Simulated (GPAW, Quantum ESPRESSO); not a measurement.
# P K-edge XANES of P (R-3m), part 5 of 5

Do two independent programs agree on the P K edge of P (R-3m)? The same cell and functional are run with XSpectra and with GPAW.

Quantum ESPRESSO 7.5 and GPAW 26.7.0; core-hole supercells, plane-wave PAW LDA.

So far. Step 10 (The field without a hole (GPAW)): The mesh shows no gap, so the system is treated as a metal and the core electron is put at the Fermi level (neutral cell). Step 11 (Spectrum without a core hole, P atom 1 (GPAW)): Main maxima below 24 eV (height): 1.2 eV (1.67), 6.3 eV (1.49), 13.4 eV (0.86) and 19.1 eV (0.90). 

This is not the structure that P takes at ambient pressure and room temperature (space group No. 64); it is a model or a phase of other conditions.

## 13. Spectrum with XCH, P atom 1 (GPAW)

Level of this step: X-ray absorption from dipole matrix elements to empty bands, plane-wave PAW LDA (GPAW).

The holes are 6.9 Å apart. The excited electron is kept in the cell, where it fills the lowest empty states and screens the hole. After the field has converged, empty bands are computed with the density fixed and the dipole matrix elements are summed.

xas.py

```python
import numpy as np
from ase import Atoms
from ase.parallel import parprint, paropen
from gpaw import GPAW, PW, FermiDirac, Mixer, MixerDif, setup_paths
from gpaw.test import gen
setup_paths.insert(0, '.')
gen('P', name='fch1s', xcname='LDA', corehole=(1, 0, 1), write_xml=True)
from gpaw.mpi import world
world.barrier()

atoms = Atoms('P16',
    cell=[[6.90290071, 0, 0],
     [-3.45145036, -5.97808738, 0],
     [0, 3.98539158, -6.25936002]],
    scaled_positions=[[0.61354012, 0.22708025, 0.84062038],
     [0.61354012, 0.72708025, 0.34062037],
     [0.11354013, 0.72708025, 0.34062037],
     [0.61354012, 0.22708025, 0.34062037],
     [0.61354012, 0.72708025, 0.84062038],
     [0.11354013, 0.72708025, 0.84062038],
     [0.11354013, 0.22708025, 0.84062038],
     [0.11354013, 0.22708025, 0.34062037],
     [0.88645988, 0.77291975, 0.65937963],
     [0.88645988, 0.27291975, 0.15937962],
     [0.38645988, 0.27291975, 0.15937962],
     [0.88645988, 0.77291975, 0.15937962],
     [0.88645988, 0.27291975, 0.65937963],
     [0.38645988, 0.27291975, 0.65937963],
     [0.38645988, 0.77291975, 0.65937963],
     [0.38645988, 0.77291975, 0.15937962]],
    pbc=True)
atoms.calc = calc = GPAW(legacy_gpaw=True, mode=PW(500, force_complex_dtype=True), xc='LDA', setups={0: 'fch1s'},
    kpts={'size': (5, 5, 5), 'gamma': True}, occupations=FermiDirac(0.1),
    charge=-1, mixer=Mixer(0.1, 5, 50), maxiter=150,
    convergence={'density': 0.0001, 'eigenstates': 1e-6}, txt='scf.txt')
energy = atoms.get_potential_energy() + calc.get_reference_energy()
ef = calc.get_fermi_level()
out = dict(energy=energy, fermi=ef, forces=atoms.get_forces().tolist())
parprint(f'all-electron energy {energy:.4f} eV, Fermi level {ef:.4f} eV')
ev = np.array([[calc.get_eigenvalues(k, s) for k in range(len(calc.get_ibz_k_points()))] for s in range(calc.get_number_of_spins())])
out['homo'], out['lumo'], out['counts'] = ev[ev < ef].max(), ev[ev > ef].min(), sorted(set((ev < ef).sum((0, 2)).tolist()))
out['filled'] = (ev[:, 0] < ef).sum(1).tolist()

from ase.units import Ha
from gpaw.xas import dipole_matrix_elements
nb = int(calc.get_number_of_electrons() / 2) + 156
top, nb = nb, nb + 8 + nb // 12
nscf = calc.fixed_density(kpts={'size': (6, 6, 6), 'gamma': True}, nbands=nb,
    convergence={'bands': top, 'eigenstates': 5e-3}, maxiter=60, txt='nscf.txt')
cell = atoms.cell.array
ops = [cell.T @ U.T @ np.linalg.inv(cell.T) for U in nscf.wfs.kd.symmetry.op_scc]
E = np.arange(-6, 34, 0.1)
fwhm = np.interp(E, [4, 25], [0.9, 3.5])
Y, X, zero, highest = 0, 0, 1e9, 1e9
for spin in range(nscf.get_number_of_spins()):
    wfs = nscf.wfs
    mine = wfs.bd.get_slice()  # this rank's bands
    A = dipole_matrix_elements(wfs.setups[0])
    eps = np.zeros((wfs.kd.nibzkpts, nb))
    d = np.zeros((3, A.shape[1], wfs.kd.nibzkpts, nb), complex)
    for kpt in wfs.kpt_u:
        if kpt.s == spin and 0 in kpt.P_ani:
            eps[kpt.k, mine] = kpt.eps_n * Ha
            d[:, :, kpt.k, mine] = (kpt.weight * wfs.nspins / 2) ** 0.5 * np.inner(A, kpt.P_ani[0])
    world.sum(eps)
    world.sum(d)
    T = np.einsum('amkn,bmkn->abkn', d, d.conj()).real
    T = sum(np.einsum('ai,ijkn,bj->abkn', R, T, R) for R in ops) / len(ops)
    empty = eps > ef
    zero, highest = min(zero, eps[empty].min()), min(highest, eps[:, top - 1].min())
    lines = [(eps, T, empty)] if spin == 0 else lines + [(eps, T, empty)]
for eps, T, empty in lines:
    f = np.einsum('aakn->akn', T).reshape(3, -1)
    x = eps.ravel() - zero
    w = np.interp(x, E, fwhm) / 2.35482
    g = np.exp(-0.5 * ((E[:, None] - x) / w) ** 2) / (w * (2 * np.pi) ** 0.5)
    Y = Y + (f * empty.ravel()) @ g.T
    X = X + (f * ~empty.ravel()) @ g.T
out.update(E=E.round(2).tolist(), xas=Y.tolist(), xes=X.tolist(), zero=zero, valid=highest - zero, nk=len(eps), nb=nb)
for i in range(0, len(E), 10):
    parprint(f'{E[i]:7.2f}', *(f'{v:10.3e}' for v in Y[:, i]))
import json
with paropen('out.json', 'w') as f:
    json.dump(out, f)
```

Command:

```bash
$ OMP_NUM_THREADS=1 mpirun -n 4 gpaw python xas.py
```

Numbers of over 12 decimals in the logs are rounded to 6 here.

Output:

```text
Input parameters:
  charge: -1
  convergence: {density: 0.0001,
                eigenstates: 1e-06}
  kpts: {gamma: True,
         size: (5, 5, 5)}
  maxiter: 150
  mixer: {backend: pulay,
          beta: 0.1,
          method: separate,
          nmaxold: 5,
          weight: 50}
  mode: {ecut: 500.0,
         force_complex_dtype: True,
         name: pw}
  occupations: {fixmagmom: False,
                name: fermi-dirac,
                width: 0.1}
  setups: {0: fch1s}

Initialize ...

[... PAW data sets ...]

Reference energy: -146204.131769  # eV

Spin-paired calculation

[... convergence settings ...]
Symmetries present (total): 1
  [... symmetry matrices ...]

125 k-points: 5 x 5 x 5 Monkhorst-Pack grid
63 k-points in the irreducible part of the Brillouin zone
       k-points in crystal coordinates                weights
   0:     0.00000000    0.00000000    0.00000000          1/125
   1:     0.00000000    0.00000000    0.20000000          2/125
   2:     0.00000000    0.00000000    0.40000000          2/125
   3:     0.00000000    0.20000000   -0.40000000          2/125
   4:     0.00000000    0.20000000   -0.20000000          2/125
   5:     0.00000000    0.20000000    0.00000000          2/125
   6:     0.00000000    0.20000000    0.20000000          2/125
   7:     0.00000000    0.20000000    0.40000000          2/125
   8:     0.00000000    0.40000000   -0.40000000          2/125
   9:     0.00000000    0.40000000   -0.20000000          2/125
          ...
  62:     0.40000000    0.40000000    0.40000000          2/125

Wave functions: Plane wave expansion
  Cutoff energy: 500.000 eV
  Number of coefficients (min, max): 6544, 6614
  Pulay-stress correction: 0.000000 eV/Ang^3 (de/decut=0.000000)
  Using FFTW library
  Wavefunction extrapolation:
    Improved wavefunction reuse through dual PAW basis

Occupation numbers: Fermi-Dirac:
  width: 0.1000  # eV

Eigensolver
   Davidson(niter=2)

Densities:
  Coarse grid: 36*36*40 grid
  Fine grid: 72*72*80 grid
  Total Charge: 0.000000

Density mixing:
  Method: separate
  Backend: pulay
  Linear mixing parameter: 0.1
  old densities: 5
  Width of damping distribution: 1.1
  Damping of long wavelength oscillations: 50

[... Hamiltonian set-up ...]
Number of atoms: 16
Number of atomic orbitals: 64
Number of bands in calculation: 53
Number of valence electrons: 81
Bands to converge: occupied

... initialized

Initializing position-dependent things.

Density initialized from atomic densities
Creating initial wave functions:
  53 bands from LCAO basis set

                 P        P
              P       P
           P        P
        P       P  P       P
               P        P
             P       P
         P       P

Atomic positions and initial magnetic moments

Positions:
   0 P      3.451450    1.992696   -5.261746    ( 0.0000,  0.0000,  0.0000)
   1 P      1.725725   -2.989044   -2.132066    ( 0.0000,  0.0000,  0.0000)
   2 P     -1.725725   -2.989044   -2.132066    ( 0.0000,  0.0000,  0.0000)
   3 P      3.451450   -0.000000   -2.132066    ( 0.0000,  0.0000,  0.0000)
   4 P      1.725725   -0.996348   -5.261746    ( 0.0000,  0.0000,  0.0000)
   5 P     -1.725725   -0.996348   -5.261746    ( 0.0000,  0.0000,  0.0000)
   6 P      0.000000    1.992696   -5.261746    ( 0.0000,  0.0000,  0.0000)
[...]
13 P      1.725725    0.996348   -4.127294    ( 0.0000,  0.0000,  0.0000)
  14 P      0.000000   -1.992696   -4.127294    ( 0.0000,  0.0000,  0.0000)
  15 P      0.000000   -3.985392   -0.997614    ( 0.0000,  0.0000,  0.0000)

Unit cell:
           periodic     x           y           z      points  spacing
  1. axis:    yes    6.902901    0.000000    0.000000    36     0.1582
  2. axis:    yes   -3.451450   -5.978087    0.000000    36     0.1401
  3. axis:    yes    0.000000    3.985392   -6.259360    40     0.1565

  Lengths:   6.902901   6.902901   7.420440
  Angles:  117.718470  90.000000 120.000000

Effective grid spacing dv^(1/3) = 0.1708

iter:   1  -111.202928
iter:   2  -107.763892   -1.25  -0.95
iter:   3  -106.266661   -1.33  -1.06
iter:   4  -106.234768   -2.58  -1.22
iter:   5  -106.130165   -2.61  -1.37
iter:   6  -106.122745   -2.41  -1.95
iter:   7  -106.087165   -3.06  -2.09
iter:   8  -106.088916c  -3.74  -2.49
iter:   9  -106.085624c  -3.91  -2.56
iter:  10  -106.085574c  -4.49  -2.93
iter:  11  -106.085522c  -4.80  -3.12
iter:  12  -106.085441c  -4.73  -3.23
iter:  13  -106.085459c  -4.69  -3.62
iter:  14  -106.085507c  -4.68  -3.68
[...]
iter:  16  -106.086121c  -4.12  -4.09c
iter:  17  -106.086604c  -4.01  -4.04c
[...]
iter:  20  -106.087350c  -4.56  -3.78
iter:  21  -106.087492c  -4.69  -3.83
iter:  22  -106.087626c  -4.70  -3.87
iter:  23  -106.087735c  -4.79  -4.18c
iter:  24  -106.087837c  -4.76  -4.33c
iter:  25  -106.087904c  -5.00  -4.55c
iter:  26  -106.087962c  -5.07  -4.65c
iter:  27  -106.088007c  -5.16  -4.75c
[...]
iter:  32  -106.088115c  -5.79  -4.71c
iter:  33  -106.088124c  -5.90  -4.72c
iter:  34  -106.088132c  -5.97  -4.71c
iter:  35  -106.088137c  -6.12c -4.65c

Converged after 35 iterations.

Dipole moment: (-0.118150, -0.378513, 0.216928) |e|*Ang

Energy contributions relative to reference atoms: (reference = -146204.131769)

Kinetic:        +97.263745
Potential:      -89.352789
External:        +0.000000
XC:            -113.443051
Entropy (-ST):   -0.154793
Local:           -0.478645
SIC:             +0.000000
--------------------------
Free energy:   -106.165534
Extrapolated:  -106.088137

Showing only first 2 kpts
 Kpt  Band  Eigenvalues  Occupancy
  0    38      8.12983    1.99882
  0    39      8.12985    1.99882
  0    40      8.34491    1.98989
  0    41      8.34492    1.98989

  1    38      7.11797    2.00000
  1    39      8.59778    1.88022
  1    40      8.70102    1.69655
[...]
Fermi level: 8.87314

No gap
No difference between direct/indirect transitions

Forces in eV/Ang:
  0 P     0.00000    0.00089   -0.44194
  1 P     0.01468    0.00689   -0.29156
  2 P    -0.01468    0.00689   -0.29156
  3 P    -0.00000   -0.01655   -0.29098
  4 P    -0.03371    0.02094   -0.30727
  5 P     0.03371    0.02094   -0.30727
  6 P     0.00000   -0.04018   -0.30618
[...]
13 P    -0.63101   -0.36541    0.62622
 14 P    -0.00000    0.72909    0.62614
 15 P     0.00000    0.00250    0.28002
Scalar-relativistic atomic LDA calculation for P (Phosphorus, Z=15)
Core hole in 1s state (1s occupation: 1.0)
450 radial gridpoints.
|------------------------------------------------|
|------------------------------------------------|
[... the atom generator's iteration count ...]

Energy contributions:
-------------------------
Kinetic:     +261.768075
XC:           -17.966184
Potential:   -505.274962
-------------------------
Total:       -261.473071

state      eigenvalue         ekin         rmax
-----------------------------------------------
1s^1.0 :   -82.316117   109.824186        0.067
2s^2.0 :    -7.841975    17.549438        0.402
2p^6.0 :    -6.203561    17.373857        0.327
3s^2.0 :    -0.984498     2.880452        1.418
3p^3.0 :    -0.625684     2.280322        1.541
-----------------------------------------------
(units: Bohr and Hartree)

Generating PAW setup
Kinetic energy of the core from tauc = 249.749155
Cutoffs:
rc(s)=1.800
rc(p)=1.800
rc(d)=1.800
rc(vbar)=1.620
rc(comp)=1.800
rc(nct)=1.800

Kinetic energy of the core states: 249.166204
Charge: 1.0
Core electrons: 9.0
Valence electrons: 5.0
Pseudo-core charge: 0.082129
Shape function alpha=3.086
Pseudo-electron charge 5.474914
state    eigenvalue         norm
--------------------------------
3s(2) :    -0.984498     1.193424
*s    :     0.015502
3p(3) :    -0.625684     1.001979
*p    :     0.374316
*d    :     0.000000
--------------------------------

Diagonalizing with gridspacing h=0.050

state   all-electron     PAW
-------------------------------
3s:      -0.984498    -0.984928
3p:      -0.625684    -0.626173
*d:                   -0.152187
*f:                   -0.017358
-------------------------------
all-electron energy -146310.2199 eV, Fermi level 8.8731 eV
[...]
31.00  1.840e-06  1.839e-06  2.775e-06
  32.00  2.031e-06  2.027e-06  3.251e-06
  33.00  2.204e-06  2.193e-06  3.553e-06
```

The P K spectrum, P atom 1, excited-electron core hole (neutral cell) (energy from the lowest empty level; intensity scaled to a mean of 1 over the first 20 eV; polarised curves are means over the symmetry-equivalent atoms):

```
E (eV)  isotropic  ε ⊥ c  ε ∥ c
  -2.0       0.00   0.00   0.00
  -1.5       0.00   0.00   0.00
  -1.0       0.01   0.01   0.01
  -0.5       0.23   0.23   0.23
   0.0       1.35   1.41   1.21
   0.5       2.63   2.86   2.18
   1.0       2.58   2.73   2.28
   1.5       2.01   2.02   1.99
   2.0       1.62   1.68   1.48
   2.5       1.54   1.68   1.25
   3.0       1.45   1.54   1.26
   3.5       1.20   1.27   1.08
   4.0       1.03   1.07   0.96
   4.5       1.12   1.15   1.06
   5.0       1.28   1.27   1.29
   5.5       1.35   1.25   1.55
   6.0       1.28   1.13   1.56
   6.5       1.02   0.94   1.18
   7.0       0.75   0.74   0.75
   7.5       0.57   0.61   0.50
   8.0       0.51   0.56   0.40
   8.5       0.48   0.53   0.38
   9.0       0.48   0.53   0.39
   9.5       0.52   0.55   0.44
  10.0       0.57   0.60   0.50
  10.5       0.62   0.64   0.57
  11.0       0.67   0.68   0.65
  11.5       0.73   0.72   0.75
  12.0       0.80   0.79   0.82
  12.5       0.84   0.84   0.84
  13.0       0.85   0.86   0.83
  13.5       0.83   0.84   0.80
  14.0       0.78   0.79   0.77
  14.5       0.73   0.73   0.72
  15.0       0.69   0.70   0.68
  15.5       0.68   0.69   0.66
  16.0       0.71   0.73   0.67
  16.5       0.76   0.78   0.71
  17.0       0.82   0.85   0.76
  17.5       0.87   0.90   0.81
  18.0       0.90   0.92   0.84
  18.5       0.89   0.92   0.84
  19.0       0.86   0.90   0.80
  19.5       0.82   0.86   0.74
  20.0       0.78   0.83   0.68
  20.5       0.74   0.79   0.63
  21.0       0.70   0.75   0.60
  21.5       0.67   0.71   0.59
  22.0       0.65   0.68   0.58
  22.5       0.63   0.64   0.59
  23.0       0.61   0.62   0.60
  23.5       0.61   0.60   0.62
  24.0       0.61   0.59   0.64
  24.5       0.62   0.59   0.66
  25.0       0.62   0.59   0.68
  25.5       0.63   0.59   0.69
  26.0       0.63   0.59   0.70
```

Main maxima below 24 eV (height): 0.7 eV (2.76), 5.6 eV (1.35), 12.9 eV (0.85) and 18.2 eV (0.90). 

The total-energy difference is 2147.89 eV. With the free-atom term of -15.84 eV for this edge, the photon energy is 2132.05 eV.

## 14. The two programs side by side

The line shapes differ (Lorentzian half width 0.4 eV up to 4 eV, rising linearly to 1.75 eV at 25 eV (not a setting of the program: the run's 0.4 eV curve was folded afterwards with a further Lorentzian above 4 eV), against Gaussian full width 0.9 eV up to 4 eV, rising linearly to 3.5 eV at 25 eV), so both get a further Gaussian of 1.5 eV full width before they are compared; the Lorentzian tails remain.

```
E (eV)  XSpectra  GPAW
 -2.00      0.15  0.01
 -1.25      0.31  0.12
 -0.50      0.78  0.68
  0.25      1.52  1.70
  1.00      1.89  2.18
  1.75      1.76  1.90
  2.50      1.54  1.56
  3.25      1.37  1.32
  4.00      1.26  1.17
  4.75      1.24  1.20
  5.50      1.21  1.25
  6.25      1.07  1.09
  7.00      0.86  0.80
  7.75      0.70  0.59
  8.50      0.63  0.51
  9.25      0.63  0.51
 10.00      0.66  0.57
 10.75      0.71  0.65
 11.50      0.76  0.73
 12.25      0.81  0.80
 13.00      0.82  0.83
 13.75      0.81  0.79
 14.50      0.78  0.74
 15.25      0.76  0.71
 16.00      0.77  0.73
 16.75      0.80  0.79
 17.50      0.84  0.85
 18.25      0.84  0.88
 19.00      0.82  0.85
 19.75      0.78  0.80
 20.50      0.74  0.74
 21.25      0.70  0.69
 22.00      0.67  0.65
 22.75      0.65  0.62
 23.50      0.64  0.61
 24.25      0.63  0.61
 25.00      0.63  0.62
 25.75      0.63  0.62
```

```
                                                                          XSpectra        GPAW
                                                k mesh of the spectrum       6×6×6       6×6×6
                                                           cutoff (eV)         544         500
highest intensity below 16 eV after the common broadening, eV (height)  1.1 (1.90)  1.0 (2.18)
                                    zero, corrected photon energy (eV)      2132.4      2132.1
                                    core time, hole field and spectrum      33 min           -
```

## 15. With and without the hole

XSpectra's curves. Both curves are counted from their own zero, so only the shift of weight within the empty states shows.

```
E (eV)  no hole   XCH
  -2.0     0.07  0.11
  -1.0     0.14  0.25
   0.0     0.53  1.29
   1.0     1.39  2.10
   2.0     1.43  1.57
   3.0     1.50  1.40
   4.0     1.33  1.09
   5.0     1.28  1.23
   6.0     1.47  1.23
   7.0     1.27  0.80
   8.0     0.90  0.60
   9.0     0.63  0.55
  10.0     0.64  0.63
  11.0     0.64  0.66
  12.0     0.85  0.87
  13.0     0.85  0.90
  14.0     0.93  0.82
  15.0     0.76  0.73
  16.0     0.71  0.74
  17.0     0.73  0.87
  18.0     0.97  1.01
  19.0     0.98  0.91
  20.0     0.91  0.78
  21.0     0.89  0.75
  22.0     0.77  0.69
  23.0     0.70  0.61
  24.0     0.64  0.66
  25.0     0.70  0.70
  26.0     0.75  0.72
  27.0     0.68  0.64
  28.0     0.64  0.61
  29.0     0.54  0.51
  30.0     0.49  0.51
  31.0     0.43  0.52
  32.0     0.50  0.67
```

With each curve scaled to its own mean, the area from −2 to 6 eV with the hole is 9.7 against 8.4, and the centre of weight from −1 to 20 eV moves by -0.5 eV: the hole pulls the absorber's empty states down.

## 16. Outcome

| Quantity | Value |
| --- | --- |
| absorber and edge | P K, atom 1 of the ground-state input (counted from 1) |
| surroundings | 3 P at 2.29 Å (pyramidal, site symmetry 3m) |
| highest intensity below 16 eV (XSpectra, narrow line) | 0.7 eV above the zero, height 2.19 |
| photon energy of the zero, with the added terms | 2132.4 eV (raw 2148.2 eV; LDA puts this hole about 8 eV below PBE, itself good to a few eV) |

The two programs agree closely: 10 % r.m.s. remains over the first 14 eV after a relative shift of 0.0 eV, and their photon-energy zeros differ by 0.3 eV. What differs may come from the PAW partial waves, meshes, cutoffs and line shapes. In XSpectra the P K edge of atom 1, with 3 P at 2.29 Å (pyramidal, site symmetry 3m), has its highest intensity of the first 16 eV at 0.7 eV above the zero, near 2133 eV in photon energy (LDA puts this hole about 8 eV below PBE, itself good to a few eV), 2.2 times the mean level of the first 20 eV (Lorentzian half width 0.4 eV). In XSpectra: With each curve scaled to its own mean, the area from −2 to 6 eV with the hole is 9.7 against 8.4, and the centre of weight from −1 to 20 eV moves by -0.5 eV: the hole pulls the absorber's empty states down. In GPAW: With each curve scaled to its own mean, the area from −2 to 6 eV with the hole is 10.0 against 8.7, and the centre of weight from −1 to 20 eV moves by -0.6 eV: the hole pulls the absorber's empty states down. In XSpectra, at the P K edge of atom 1 polarisation matters most near 0.5 eV, where the curves differ by 0.5 on this scale. 3 further runs of this session are left out of this account as redundant. The unit cell's mesh shows no gap over 0.35 eV. That is right for a metallic compound; for a small-gap or correlated insulator it would be the fault of the functional or of the assumed magnetic order, and the hole would be screened too well. The structure is a computed Materials Project entry and may be a hypothetical form.

[Banner, clock and machine lines of the logs are left out without a mark of their own.]

[Logs are printed without paths, hosts, clocks, repeated set-up lines and the standing remarks that a program may print on its own settings, such as how far it seeks lower states.]

[Hosts, paths, dates, database ids (printed as entryN), source tags and the programs' standing remarks are cut or masked in the printed files.]

[Lists of maxima count a maximum above −3 eV only where it reaches 4 % of the highest in the window and stands out from its surroundings by 2 % of it (1.5 % where it reaches 55 %); shoulders and weaker maxima are passed over, and of the rest the first, up to two pre-edge ones and the few strongest are named.]
